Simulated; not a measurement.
**As3Ir (Im-3): relaxation for a chemical potential**

A reference phase for chemical potentials: As3Ir (Im-3).

Calculated with an electronic-structure code; plane-wave PAW DFT, PBEsol; relaxation of a reference phase for chemical potentials; PAW set soft_1.

**Measured values to reproduce.**

For IrAs3, unfilled skutterudite (high-pressure synthesised polycrystal without Ba), “Superconductivity in alkaline earth metal-filled skutterudites BaxIr4X12 (X = As, P)” (2017, arxiv:1708.05166) gives, by powder XRD, Rietveld refinement: lattice constant a (cubic a, x = 0) 8.4697 Å.

### 1. The structure

It takes space group Im-3 (No. 204, cubic). The conventional cell has a = 8.519 Å, b = 8.519 Å, c = 8.519 Å, α = 90.00°, β = 90.00°, γ = 90.00°. Nearest to As lie 2 Ir at 2.46 Å and 2 As at 2.47 to 2.59 Å. Nearest to Ir lie 6 As at 2.46 Å. Farther neighbours are not listed.

### 2. Reference phase

Lattice and positions are set free, within the symmetry that the program keeps.

File pbesol/input.yaml:

```yaml
crystal:
  lattice:
    - [-4.2593215, 4.2593215, 4.2593215]
    - [4.2593215, -4.2593215, 4.2593215]
    - [4.2593215, 4.2593215, -4.2593215]
  atoms:
    - { symbol: As, position: [0.14511912, 0.34786776, 0.49298688] }
    - { symbol: As, position: [0.65213224, 0.79725136, 0.14511912] }
    - { symbol: As, position: [0.20274864, 0.85488088, 0.34786776] }
    - { symbol: As, position: [0.65213224, 0.50701312, 0.85488088] }
    - { symbol: As, position: [0.79725136, 0.14511912, 0.65213224] }
    - { symbol: As, position: [0.34786776, 0.20274864, 0.85488088] }
    - { symbol: As, position: [0.50701312, 0.85488088, 0.65213224] }
    - { symbol: As, position: [0.49298688, 0.14511912, 0.34786776] }
    - { symbol: As, position: [0.34786776, 0.49298688, 0.14511912] }
    - { symbol: As, position: [0.14511912, 0.65213224, 0.79725136] }
    - { symbol: As, position: [0.85488088, 0.34786776, 0.20274864] }
    - { symbol: As, position: [0.85488088, 0.65213224, 0.50701312] }
    - { symbol: Ir, position: [0.5, 0.5, 0.5] }
    - { symbol: Ir, position: [0.5, 0.0, 0.0] }
    - { symbol: Ir, position: [0.0, 0.5, 0.0] }
    - { symbol: Ir, position: [0.0, 0.0, 0.5] }
basis:
  ecutwfc: 420
  xc_grid: 2
hamiltonian:
  xc: pbesol
  pseudopotentials: { kind: paw, paw: { folder: soft_1 }, xc_functional: pbe }
kpoints:
  mp_grid: { grid: [7, 7, 7] }
scf:
  occupations: { method: fermi_dirac, width: 0.05 }
  max_iter: 150
output:
  forces: true
  stress: true
relax:
  f_tol: 0.01
  max_steps: 60
  cell: {}
checkpoint:
  write: "../pbesol.run"
  compress: false
  write_wavefunctions: false
  write_every: 100000
```

Launch:

```console
dft run input.yaml --threads 4 --pin off --max-ram 7536MiB --backend cpu --events-out ev --progress --plain --runs-dir out
```

Numbers of over 12 decimals in the logs are rounded to 6 here.

The program printed:

```text
[... repeated set-up lines and file paths are left out, and long positions are rounded to six places ...]
Engine: dft, aarch64-unknown-linux-gnu
Pseudopotentials: kind: paw
Pseudopotential: As, paw, valence charge 15, recommended cutoff 420 eV (normal), soft_1/As.paw
Pseudopotential: Ir, paw, valence charge 17, recommended cutoff 420 eV (normal), soft_1/Ir.paw
Functional definition: PBEsol
  exchange = pbesol_x
  correlation = pbesol_c
Crystal: 16 atoms, lattice volume = 309.087 Å³
Basis set: ecut = 420 eV, 6051 PW (Γ), exchange–correlation on 100×100×100 points (8 copies of the dense FFT grid, shifted against one another)
Bands: 149, of which v1, the nominal top of the filled ones, is band 124 counted from 1 (123 counted from 0)
Symmetry: 24 space group operations
Space group: Im-3 (ITA 204), of the structure as read, at distance tolerance 6.8e-5 Å
k-points: 24 of 343
Non-local potential: As, projectors of the file, l = 0: 2, l = 1: 2, l = 2: 3, l = 3: 1
Non-local potential: Ir, projectors of the file, l = 0: 3, l = 1: 2, l = 2: 2, l = 3: 1
PAW form: soft (Blöchl's): semilocal exchange-correlation on the pseudo side does not see the compensation charge
PAW frozen core: As, regenerated for the run's functional, and the local potential with it (the file was generated under x = pbe(κ = 0.804, μ = 0.219515), c = pbe(β = 0.066725))
PAW frozen core: Ir, regenerated for the run's functional, and the local potential with it (the file was generated under x = pbe(κ = 0.804, μ = 0.219515), c = pbe(β = 0.066725))
PAW one-centre angular grid: As, 590 points (default); XC on 64 Gauss nodes
PAW one-centre angular grid: Ir, 590 points (default); XC on 64 Gauss nodes
Initial density: superposition of atomic densities (chi_scale 0.1, normalization cell, long waves kept (reshape's long-wave potential 0.00 eV rms))
Initial wavefunctions: pseudopotential atomic-orbital guess
Functional: x = pbesol(κ = 0.804, μ = 0.123457), c = pbesol(β = 0.046)
SCF iter   1: F=—  HF=-104966.984083 eV  |F-HF|=—  |Δ(HF+E_count)|=         —  Δρ=4.33e-2  dr2=8.27e0  ethr=3.10e-3  ⟨swp⟩=6.0  Hψ=12310  notcnv=0  defer=2
preconditioner: auto → Resta (q_TF=auto, 2.630 Å⁻¹)  ε∞=5.9  [insulator: Δε(μ)=0.656 eV  Ē_g=9.341 eV  σ=0.050 eV  W_gap=0.77  n_scr=86 (ndim 8)  ℏωp=20.7 eV  f_vac=0.042  D(μ)=0.09/eV (n_scr^D=0)  ε∞_Penn≈5.9]
SCF iter   2: F=—  HF=-104965.502605 eV  |F-HF|=—  |Δ(HF+E_count)|=    1.48e0  Δρ=2.65e-2  dr2=1.64e0  ethr=3.10e-3  ⟨swp⟩=2.0  Hψ=4477  notcnv=0  defer=331
SCF iter   3: F=—  HF=-104965.133313 eV  |F-HF|=—  |Δ(HF+E_count)|=   3.69e-1  Δρ=1.10e-2  dr2=5.74e-1  ethr=6.62e-4  ⟨swp⟩=2.0  Hψ=4262  notcnv=0  defer=331
SCF iter   4: F=—  HF=-104965.000673 eV  |F-HF|=—  |Δ(HF+E_count)|=   1.33e-1  Δρ=2.30e-3  dr2=2.88e-2  ethr=2.31e-4  ⟨swp⟩=2.2  Hψ=4586  notcnv=0  defer=331
SCF iter   5: F=—  HF=-104965.005541 eV  |F-HF|=—  |Δ(HF+E_count)|=   4.87e-3  Δρ=7.37e-4  dr2=4.96e-3  ethr=1.16e-5  ⟨swp⟩=2.0  Hψ=6140  notcnv=0  defer=329
SCF iter   6: F=—  HF=-104965.006195 eV  |F-HF|=—  |Δ(HF+E_count)|=   6.54e-4  Δρ=4.25e-4  dr2=1.26e-3  ethr=2.00e-6  ⟨swp⟩=2.0  Hψ=5843  notcnv=0  defer=329
SCF iter   7: F=—  HF=-104965.008641 eV  |F-HF|=—  |Δ(HF+E_count)|=   2.45e-3  Δρ=1.64e-4  dr2=1.73e-4  ethr=5.10e-7  ⟨swp⟩=2.3  Hψ=4441  notcnv=0  defer=329
SCF iter   8: F=—  HF=-104965.009139 eV  |F-HF|=—  |Δ(HF+E_count)|=   4.98e-4  Δρ=5.34e-5  dr2=1.14e-5  ethr=6.97e-8  ⟨swp⟩=2.9  Hψ=4859  notcnv=0  defer=329
SCF iter   9: F=—  HF=-104965.009080 eV  |F-HF|=—  |Δ(HF+E_count)|=   5.89e-5  Δρ=1.00e-5  dr2=2.75e-7  ethr=4.61e-9  ⟨swp⟩=3.0  Hψ=6385  notcnv=0  defer=329
SCF iter  10: F=-104965.009082 eV  HF=-104965.009082 eV  |F-HF|=6.85e-8  |Δ(HF+E_count)|=   1.70e-6  Δρ=2.10e-6  dr2=1.29e-8  ethr=4.03e-11  ⟨swp⟩=5.0  Hψ=12804  notcnv=0
SCF 1 converged in 10 iterations: F = -104965.009082 eV  dr2 = 1.29e-8
  greatest PAW one-centre occupation: 1.000 electrons in one spin orbital (limit 2), on the Ir atom at site 12 (counted from 0), in its partial waves of l = 0
relax step   1: F+E_penalty+E_count = -104965.00908215 eV  Δ(F+E_penalty+E_count) = +0.000e0 eV  max|allowed force component| = 1.621e-1 eV/Å  Δτ_max = 0.0000 Å  P = -1.801 GPa  Ω = 309.087 Å³  (10 SCF iters, dr2 threshold 1.00e-7 eV, accepted)
[... the SCF cycles and remarks between the steps are left out from here to the last step ...]
relax step   2: F+E_penalty+E_count = -104965.02762306 eV  Δ(F+E_penalty+E_count) = -1.854e-2 eV  max|allowed force component| = 8.501e-2 eV/Å  Δτ_max = 0.0113 Å  P = +1.286 GPa  Ω = 302.761 Å³  energy of the carried Pulay correction = +1.685e-3 eV  (7 SCF iters, dr2 threshold 1.60e-6 eV, accepted)
relax step   3: F+E_penalty+E_count = -104965.03888401 eV  Δ(F+E_penalty+E_count) = -1.126e-2 eV  max|allowed force component| = 4.021e-3 eV/Å  Δτ_max = 0.0039 Å  P = -0.026 GPa  Ω = 305.358 Å³  energy of the carried Pulay correction = +9.888e-4 eV  (6 SCF iters, dr2 threshold 1.60e-6 eV, accepted)
Initial wavefunctions: pseudopotential atomic-orbital guess (no wavefunctions were taken with the density)
iter 1 solved again at ethr=4.42e-8 eV; its pass at ethr=3.10e-3 eV (dr2=1.10e-4 eV) is discarded
SCF iter   1: F=—  HF=-104965.038012 eV  |F-HF|=—  |Δ(HF+E_count)|=         —  Δρ=1.94e-5  dr2=5.68e-7  ethr=4.42e-8  ⟨swp⟩=4.0  Hψ=23884  notcnv=0
SCF iter   2: F=—  HF=-104965.037907 eV  |F-HF|=—  |Δ(HF+E_count)|=   1.06e-4  Δρ=1.11e-5  dr2=3.14e-7  ethr=2.29e-10  ⟨swp⟩=2.0  Hψ=6525  notcnv=0
SCF iter   3: F=—  HF=-104965.037907 eV  |F-HF|=—  |Δ(HF+E_count)|=   6.47e-7  Δρ=2.70e-6  dr2=8.36e-8  ethr=1.27e-10  ⟨swp⟩=2.1  Hψ=4729  notcnv=0
SCF iter   4: F=—  HF=-104965.037908 eV  |F-HF|=—  |Δ(HF+E_count)|=   2.45e-7  Δρ=1.58e-6  dr2=1.77e-8  ethr=3.37e-11  ⟨swp⟩=2.3  Hψ=6192  notcnv=0
SCF iter   5: F=—  HF=-104965.037908 eV  |F-HF|=—  |Δ(HF+E_count)|=   5.26e-8  Δρ=1.21e-6  dr2=9.07e-9  ethr=7.15e-12  ⟨swp⟩=2.7  Hψ=6293  notcnv=0
SCF iter   6: F=—  HF=-104965.037908 eV  |F-HF|=—  |Δ(HF+E_count)|=  3.35e-10  Δρ=3.64e-7  dr2=3.43e-10  ethr=3.66e-12  ⟨swp⟩=2.0  Hψ=4583  notcnv=0
SCF iter   7: F=-104965.037908 eV  HF=-104965.037908 eV  |F-HF|=2.91e-11  |Δ(HF+E_count)|=  7.28e-11  Δρ=5.81e-8  dr2=1.05e-11  ethr=1.00e-12  ⟨swp⟩=4.0  Hψ=12518  notcnv=0
SCF 4 converged in 7 iterations: F = -104965.037908 eV  dr2 = 1.05e-11
relax step   4: F+E_penalty+E_count = -104965.03790765 eV  Δ(F+E_penalty+E_count) = +9.764e-4 eV  max|allowed force component| = 4.037e-3 eV/Å  Δτ_max = 0.0000 Å  P = -0.027 GPa  Ω = 305.358 Å³  stress off target by 2.65e-2 GPa  SCF on the basis re-selected at this cell (its energy is not comparable with the rows above)  (7 SCF iters)
basis re-selected at this cell: Δ(F+E_penalty+E_count) = +9.764e-4 eV, ΔP = -0.001 GPa vs the last step (what re-selecting the basis moved, of the pressure what is left beyond the Pulay correction that the steps carried, after the strain that the cell walked [...]
SCF converged after 7 iterations
Free energy (F): -104965.037908 eV
Harris-Foulkes:  -104965.037908 eV  (|F-HF|=2.91e-11)
Internal energy: -104965.036917 eV  (E = F + TS)
E sigma→0 (E₀):  -104965.037412 eV
Entropy (-TS):   -0.000990 eV (-0.062 meV/atom)
Fermi energy:    13.530649 eV
--- Per-component energies (eV) ---
  E_band       = -3547.364823
  E_kinetic    = 3342.599157
  E_local      = -30427.152930  (includes V_loc(G=0)·N_el)
  E_nonlocal   = -3922.427397
  E_hartree    = 15943.476509
  E_xc         = -1762.150058
  E_vxc        = -1918.918287  (∫ρ·V_xc dr)
  E_paw        = -60184.322645  (= ΣΔE_a)
  E_vpaw       = -2508.419923  (= ΣTr[D̂ρ^β])
  E_aug_tail   = 0.001404  (compensation charges beyond the density's cutoff)
  E_ewald      = -27967.719512
  E_core_change = 12.658555  (= ΣΔE_core)
  E_smearing   = -0.000990  (= −TS)
  E_closure    = 0.000000  (closes the sum)
  Σ components = -104965.037908   (vs F -104965.037908, Δ=0.00e0)
--- Forces (eV/Å), atoms counted from 1 ---
  atom   1  As    -0.00081770     0.00403716    -0.00000000
  atom   2  As     0.00403716    -0.00000000     0.00081770
  atom   3  As    -0.00000000    -0.00081770    -0.00403716
  atom   4  As    -0.00403716    -0.00000000     0.00081770
  atom   5  As     0.00000000     0.00081770     0.00403716
  atom   6  As    -0.00403716    -0.00000000    -0.00081770
  atom   7  As     0.00000000     0.00081770    -0.00403716
  atom   8  As    -0.00000000    -0.00081770     0.00403716
  atom   9  As     0.00403716     0.00000000    -0.00081770
  atom  10  As     0.00081770     0.00403716     0.00000000
  atom  11  As    -0.00081770    -0.00403716     0.00000000
  atom  12  As     0.00081770    -0.00403716     0.00000000
  atom  13  Ir     0.00000000    -0.00000000     0.00000000
  atom  14  Ir     0.00000000    -0.00000000     0.00000000
  atom  15  Ir     0.00000000    -0.00000000     0.00000000
  atom  16  Ir     0.00000000    -0.00000000    -0.00000000
  max |Σ_I F_I| component: 1.41e-18 eV/Å
--- Stress (GPa, compression-positive) ---
       -0.026508      -0.000000      -0.000000
       -0.000000      -0.026508      -0.000000
        0.000000       0.000000      -0.026508
  P = ⅓ Tr σ = -0.0265 GPa (-0.265 kbar)
--- Relaxed structure (3 steps of the walk, 3 accepted, 1 SCFs on fresh bases) ---
  F+E_penalty+E_count = -104965.03790765 eV   max|allowed force component| = 4.037e-3 eV/Å   (the final SCF, on the basis selected at the relaxed cell)
  cell:  # Å, volume = 305.3583 Å³
    - [-4.242123, 4.242123, 4.242123]
    - [4.242123, -4.242123, 4.242123]
    - [4.242123, 4.242123, -4.242123]
  atoms:
    - { symbol: As, position: [0.145986, 0.347968, 0.493954] }
    - { symbol: As, position: [0.652032, 0.798018, 0.145986] }
    - { symbol: As, position: [0.201982, 0.854014, 0.347968] }
    - { symbol: As, position: [0.652032, 0.506046, 0.854014] }
    - { symbol: As, position: [0.798018, 0.145986, 0.652032] }
    - { symbol: As, position: [0.347968, 0.201982, 0.854014] }
    - { symbol: As, position: [0.506046, 0.854014, 0.652032] }
    - { symbol: As, position: [0.493954, 0.145986, 0.347968] }
    - { symbol: As, position: [0.347968, 0.493954, 0.145986] }
    - { symbol: As, position: [0.145986, 0.652032, 0.798018] }
    - { symbol: As, position: [0.854014, 0.347968, 0.201982] }
    - { symbol: As, position: [0.854014, 0.652032, 0.506046] }
    - { symbol: Ir, position: [0.5, 0.5, 0.5] }
    - { symbol: Ir, position: [0.5, 0.0, 0.0] }
    - { symbol: Ir, position: [0.0, 0.5, 0.0] }
    - { symbol: Ir, position: [0.0, 0.0, 0.5] }
```

It took 59 s on 4 threads of Arm Neoverse V2, shared host; peak memory 1.7 GiB; 3.9 min of CPU time.

Step by step:

| step | energy less that of the first step (eV) | largest force component (eV/Å) | pressure (GPa) | volume (Å³) |
| --- | --- | --- | --- | --- |
| 1 | 0.0000 | 0.1621 | -1.80 | 309.09 |
| 2 | -0.0185 | 0.0850 | 1.29 | 302.76 |
| 3 | -0.0298 | 0.0040 | -0.03 | 305.36 |
| 4* | -0.0288 | 0.0040 | -0.03 | 305.36 |

Relaxation steps marked * repeat the geometry before them on a plane-wave basis chosen anew for their cell, so energy and pressure can jump there.

The run keeps the 24 symmetry operations that it works with, so distortions that break them were not tested.

| conventional cell, symmetrised | before | after | change |
| --- | --- | --- | --- |
| a (Å) | 8.519 | 8.484 | -0.4 % |
| b (Å) | 8.519 | 8.484 | -0.4 % |
| c (Å) | 8.519 | 8.484 | -0.4 % |
| volume (Å³/atom) | 19.32 | 19.08 | -1.2 % |

The relaxed structure:

```
As Ir
1.0
    -4.24212    4.24212    4.24212
     4.24212   -4.24212    4.24212
     4.24212    4.24212   -4.24212
As Ir
12 4
Cartesian
  2.9522 1.2386 0.0000
  1.2386 0.0000 5.5320
  4.2421 -1.2899 3.0035
  3.0035 4.2421 1.2899
  0.0000 5.5320 1.2386
  3.0035 4.2421 -1.2899
  4.2421 1.2899 3.0035
  0.0000 2.9522 1.2386
  1.2386 0.0000 2.9522
  5.5320 1.2386 0.0000
  -1.2899 3.0035 4.2421
  1.2899 3.0035 4.2421
  2.1211 2.1211 2.1211
  -2.1211 2.1211 2.1211
  2.1211 -2.1211 2.1211
  2.1211 2.1211 -2.1211
```

This step gave:

```yaml
energy_per_atom_on_the_program_s_zero: -6560.3148 eV
```

The relaxation ends with a largest force component of 0.0040 eV/Å and a pressure of -0.03 GPa.

### 3. Results

```
formation energy from As (grey arsenic (A7)) and Ir (fcc) : -0.431 eV/atom
volume per atom, start and end                            : 19.32 and 19.08 Å³
cell vectors at the end, lengths                          : 7.348, 7.348, 7.348 Å
```

In words: The cell shrank by 1.2 % in volume. First to last step the energy falls by 0.029 eV, across changes of basis; the largest move, 0.007 Å, is that of As6 and 11 other atoms alike. The energy per atom is on the program's own zero and has a meaning only in differences between runs alike.

Computed beside measured:

| quantity | measured | PBEsol |
| --- | --- | --- |
| lattice constant a (Å) | 8.4697 | 8.484 (+0.2 %) |

Measured values from arxiv:1708.05166 (2017).

**Verdict.** The lattice constant a is off by +0.2 %: good agreement. The grades are ours: good and fair within 0.7 and 1.5 % for the lattice constant a. For lattice constants the calculation has a static lattice, without zero-point motion or thermal expansion.

[Logs are printed without paths, hosts, clocks, repeated set-up lines and the standing remarks that a program may print on its own settings, such as how far it seeks lower states.]

[Elemental Th, Pa, Ac and Ra were run at their measured lattice, without relaxation.]

[Hosts, paths, dates, database ids (printed as entryN), source tags and the programs' standing remarks are cut or masked in the printed files.]
